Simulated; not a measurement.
# Collinear magnetic orders of GdNi, part 2 of 2

Aim: find out whether GdNi carries moments, and which collinear order costs least.

Plane-wave spin-polarised DFT; first run at PBEsol with U = 6 eV on Gd f; each input names its own settings.

So far, largest site moment (μB): step 2 (order 1, typed as ferro ++++) 7.12; step 3 (antiferromagnetic, start moments [7.0, -7.0, 1.0, -1.0] μB …) 7.07; step 4 (antiferromagnetic, start moments [7.0, -7.0, -1.0, 1.0] μB …) 7.07.

## 5. Order 4, typed as antiferro q=(0,1/2,0) +−+−−+−+

Level of this step: PBEsol with U = 6 eV on Gd f; plane-wave spin-polarised DFT, collinear, default PAW files, self-consistent single point.

Wavevectors q are in fractions of the reciprocal vectors of the first cell as typed.

This order needs a doubled cell of 8 atoms.

File input.yaml:

```yaml
crystal:
  lattice:
    - [1.889, -5.1825, 0.0]
    - [3.778, 10.365, 0.0]
    - [0.0, 0.0, 4.221]
  atoms:
    - { symbol: Gd, position: [0.86, 0.07, 0.25], spin: 7.0 }
    - { symbol: Gd, position: [0.86, 0.57, 0.25], spin: -7.0 }
    - { symbol: Gd, position: [0.14, 0.43, 0.75], spin: 7.0 }
    - { symbol: Gd, position: [0.14, 0.93, 0.75], spin: -7.0 }
    - { symbol: Ni, position: [0.572, 0.214, 0.25], spin: -1.0 }
    - { symbol: Ni, position: [0.572, 0.714, 0.25], spin: 1.0 }
    - { symbol: Ni, position: [0.428, 0.286, 0.75], spin: -1.0 }
    - { symbol: Ni, position: [0.428, 0.786, 0.75], spin: 1.0 }
magnetization:
  spin_polarized: true
kpoints:
  mp_grid: { grid: [10, 5, 10] }
hamiltonian:
  xc: pbesol
  hubbard: { sites: [{ species: Gd, l: f, u_eff: 6.0 }] }
scf:
  occupations: { method: fermi_dirac, width: 0.05 }
  lower_state_search: "off"
checkpoint:
  write: ground.run
  compress: false
  write_wavefunctions: false
  write_every: 100000
```

Started as:

```
dft run input.yaml --threads 4 --pin off --max-ram 8192MiB --backend cpu --events-out ev --progress --plain --runs-dir out
```

Numbers of over 12 decimals in the logs are rounded to 6 here.

Output:

```text
[...]
Crystal: 8 atoms, lattice volume = 165.290 Å³
Basis set: ecut = 420 eV, 3251 PW (Γ)
Bands: 106, of which v1, the nominal top of the filled ones, is band 72 counted from 1 (71 counted from 0)
Symmetry: 4 space group operations
[...]
k-points: 156 of 500
[...]
Starting moments: Σ|m| = 32 μB on 8 of 8 sites
[...]
Per-site moments (μB) at R_I (Å): [(7.093590, 1.195311), (-7.093589, 1.195311), (7.093590, 1.195311), (-7.093589, 1.195311), (-0.055534, 1.066290), (0.055532, 1.066290), (-0.055534, 1.066290), (0.055532, 1.066290)]
Free energy (F): -60134.114704 eV
[...]
Internal energy: -60134.064716 eV  (E = F + TS)
E sigma→0 (E₀):  -60134.089710 eV
Entropy (-TS):   -0.049988 eV (-6.249 meV/atom)
Fermi energy:    14.463702 eV
[...]
Occupation matrices written to <dir>
[key lines of the parts left out:]
SCF converged after 23 iterations
Magnetization: 0.0000 μB (72.0000 up, 72.0000 down)
```

Elapsed: 4.1 min, on 4 threads of Arm Neoverse V1, shared host; peak memory 4.2 GiB.

The run ends antiferromagnetic, with moments up to 7.09 μB; some typed moments fell under 0.15 μB, 3.83 meV an atom above the first run in free energy.

## 6. Run 5 (antiferro q=(0,1/2,0) +−+−+−−+)

The cell is doubled to 8 atoms to hold this order.

Changes to input.yaml since step 5:

```diff
@@ -10,4 +10,4 @@
     - { symbol: Gd, position: [0.14, 0.93, 0.75], spin: -7.0 }
-    - { symbol: Ni, position: [0.572, 0.214, 0.25], spin: -1.0 }
-    - { symbol: Ni, position: [0.572, 0.714, 0.25], spin: 1.0 }
+    - { symbol: Ni, position: [0.572, 0.214, 0.25], spin: 1.0 }
+    - { symbol: Ni, position: [0.572, 0.714, 0.25], spin: -1.0 }
     - { symbol: Ni, position: [0.428, 0.286, 0.75], spin: -1.0 }
```

Output:

```text
Gd: projections on atomic orbitals take those of the free atom [Kr 4d10] 4f7 5s2 5p6 5d1 6s2, of charge +0.00 (hamiltonian.pseudopotentials.projection_atoms); the dataset's partial waves leave at most 2.5e-4 of an orbital's norm unspanned inside its sphere
Ni: projections on atomic orbitals take those of the free atom [Ne] 3s2 3p6 3d8 4s2, of charge +0.00 (hamiltonian.pseudopotentials.projection_atoms); the dataset's partial waves leave at most 1.6e-6 of an orbital's norm unspanned inside its sphere
Engine: dft, aarch64-unknown-linux-gnu
Pseudopotentials: kind: paw
[...]
SCF iter  22: F=—  HF=-60134.114704 eV  |F-HF|=—  |Δ(HF+E_count)|=  9.60e-10  Δρ=5.49e-6 (↑5.49e-6 ↓5.49e-6)  dr2=1.52e-7  dr2_m=3.12e-10  M=-0.000 μB ∫|m|=29.562 μB  β_m=0.59  ethr=6.94e-11  ⟨swp⟩=3.6  Hψ=78715  notcnv=0
iter 23 met the thresholds in force, and the SCF goes on: an eigenvalue changes by 0.72 meV, over its tolerance of 0.50 meV (output.eigenvalues, Limitations)
SCF iter  23: F=-60134.114704 eV  HF=-60134.114704 eV  |F-HF|=2.62e-8  |Δ(HF+E_count)|=   9.60e-9  Δρ=2.44e-6 (↑2.20e-6 ↓2.44e-6)  dr2=2.68e-8  dr2_m=3.80e-10  M=-0.000 μB ∫|m|=29.562 μB  β_m=0.48  ethr=6.94e-11  ⟨swp⟩=1.2  Hψ=66470  notcnv=0
```

Run time: 6.5 min. Hardware: 4 threads; peak memory 4.4 GiB.

Residual by cycle:

cycle, log10 residual and a bar from the least value:
```
        1        1.8 ##############################
        3        1.0 ############################
        5       -1.1 #####################
        7       -0.1 ########################
        9       -2.6 ################
       11       -2.7 ################
       13       -1.5 ####################
       15       -4.5 ##########
       17       -4.1 ###########
       19       -4.9 ########
       21       -6.9 ##
       23       -7.6
```

The run was cut off at its time limit.

After 23 cycles the residual stands at 2.7e-8.

## 7. Start 6: antiferro q=(0,1/2,1/2) +−+−−+−+

This order needs a doubled cell of 8 atoms.

This run holds the same structure in another cell (c 4.221 → 6.946 Å, α 90.0 → 37.4°, β 90.0 → 127.4°).

input.yaml, the sections that differ from step 6:

```yaml
crystal:
  lattice:
    - [1.889, -5.1825, 0.0]
    - [3.778, 10.365, 0.0]
    - [1.889, 5.1825, 4.221]
  atoms:
    - { symbol: Gd, position: [0.86, 0.945, 0.25], spin: 7.0 }
    - { symbol: Gd, position: [0.86, 0.445, 0.25], spin: -7.0 }
    - { symbol: Gd, position: [0.14, 0.055, 0.75], spin: 7.0 }
    - { symbol: Gd, position: [0.14, 0.555, 0.75], spin: -7.0 }
    - { symbol: Ni, position: [0.572, 0.089, 0.25], spin: -1.0 }
    - { symbol: Ni, position: [0.572, 0.589, 0.25], spin: 1.0 }
    - { symbol: Ni, position: [0.428, 0.911, 0.75], spin: -1.0 }
    - { symbol: Ni, position: [0.428, 0.411, 0.75], spin: 1.0 }
# magnetization, kpoints, hamiltonian, scf, checkpoint: as in step 6
```

Output:

```text
[...]
Per-site moments (μB) at R_I (Å): [(7.087296, 1.195311), (-7.087296, 1.195311), (7.087296, 1.195311), (-7.087296, 1.195311), (-0.028159, 1.066290), (0.028159, 1.066290), (-0.028159, 1.066290), (0.028159, 1.066290)]
Free energy (F): -60134.105452 eV
[...]
Internal energy: -60134.054170 eV  (E = F + TS)
E sigma→0 (E₀):  -60134.079811 eV
Entropy (-TS):   -0.051282 eV (-6.410 meV/atom)
Fermi energy:    14.462217 eV
[...]
Occupation matrices written to <dir>
[key lines of the parts left out:]
SCF converged after 19 iterations
Magnetization: 0.0000 μB (72.0000 up, 72.0000 down)
```

Run time: 3.1 min. Hardware: 4 threads; peak memory 5.7 GiB.

The run ends antiferromagnetic, with moments up to 7.09 μB; some typed moments fell under 0.15 μB, 4.99 meV an atom above the first run in free energy.

## 8. Energies of the orders

Lowest of the starts tried; no proof of the ground state; magnetic atoms are those with over 0.25 μB in the lowest state with moments; «order kept» is no where a typed moment turned over or fell under 0.15 μB. Ranking, by row:

```
                     typed order        final state  order kept  energy over the lowest (meV an atom)  energy (meV a magnetic atom)  largest moment (μB)  net moment (μB a cell)  atoms
                      ferro ++++      ferromagnetic          no                                     0                             0                7.124                   14.68      4
  antiferro q=(0,1/2,0) +-+--+-+  antiferromagnetic          no                                 3.834                         7.668                7.094                       0      8
antiferro q=(0,1/2,1/2) +-+--+-+  antiferromagnetic          no                                  4.99                         9.981                7.087                       0      8
                  antiferro +--+  antiferromagnetic          no                                 8.305                         16.61                 7.07                       0      4
                  antiferro +-+-  antiferromagnetic          no                                 8.305                         16.61                 7.07                       0      4
```

## 9. Results

```json
{
 "lowest state found": "ferromagnetic (typed ferro ++++)",
 "largest site moment in that state": "7.12 μB",
 "net moment a cell in that state": "14.7 μB",
 "next state": "antiferromagnetic, 7.67 meV a magnetic atom higher"
}
```

In words: Of the runs that finished, the ferromagnetic state from the start «ferro ++++» lies lowest, with moments up to 7.12 μB, 7.7 meV a magnetic atom below the next, an antiferromagnetic state. Not in the ranking, since the run did not finish: «antiferro q=(0,1/2,0) +−+−+−−+».

**Limits.** Only free energies at a smearing of 0.05 eV are compared; with states at the Fermi level the differences shift at zero width. Only 4 distinct end states were reached, which is no proof of the ground state: further patterns and wavevectors are not in the ranking. The cell is a database entry; whether it is the phase that this substance takes at low temperature was not checked, so the results belong to this structure alone. The program's own search for lower states was off in the run that this rests on. The 4f shell is half filled, so it carries no orbital moment to first order.

[Logs and program files are shortened in this print: banners, set-up blocks, solver, clock and traceback lines can be left out without a mark of their own.]

[Logs are printed without paths, hosts, clocks, repeated set-up lines and the standing remarks that a program may print on its own settings, such as how far it seeks lower states.]

[Hosts, paths, dates, database ids (printed as entryN), source tags and the programs' standing remarks are cut or masked in the printed files.]

[Where a cell is said to come from a database of computed structures, the database is the Materials Project.]
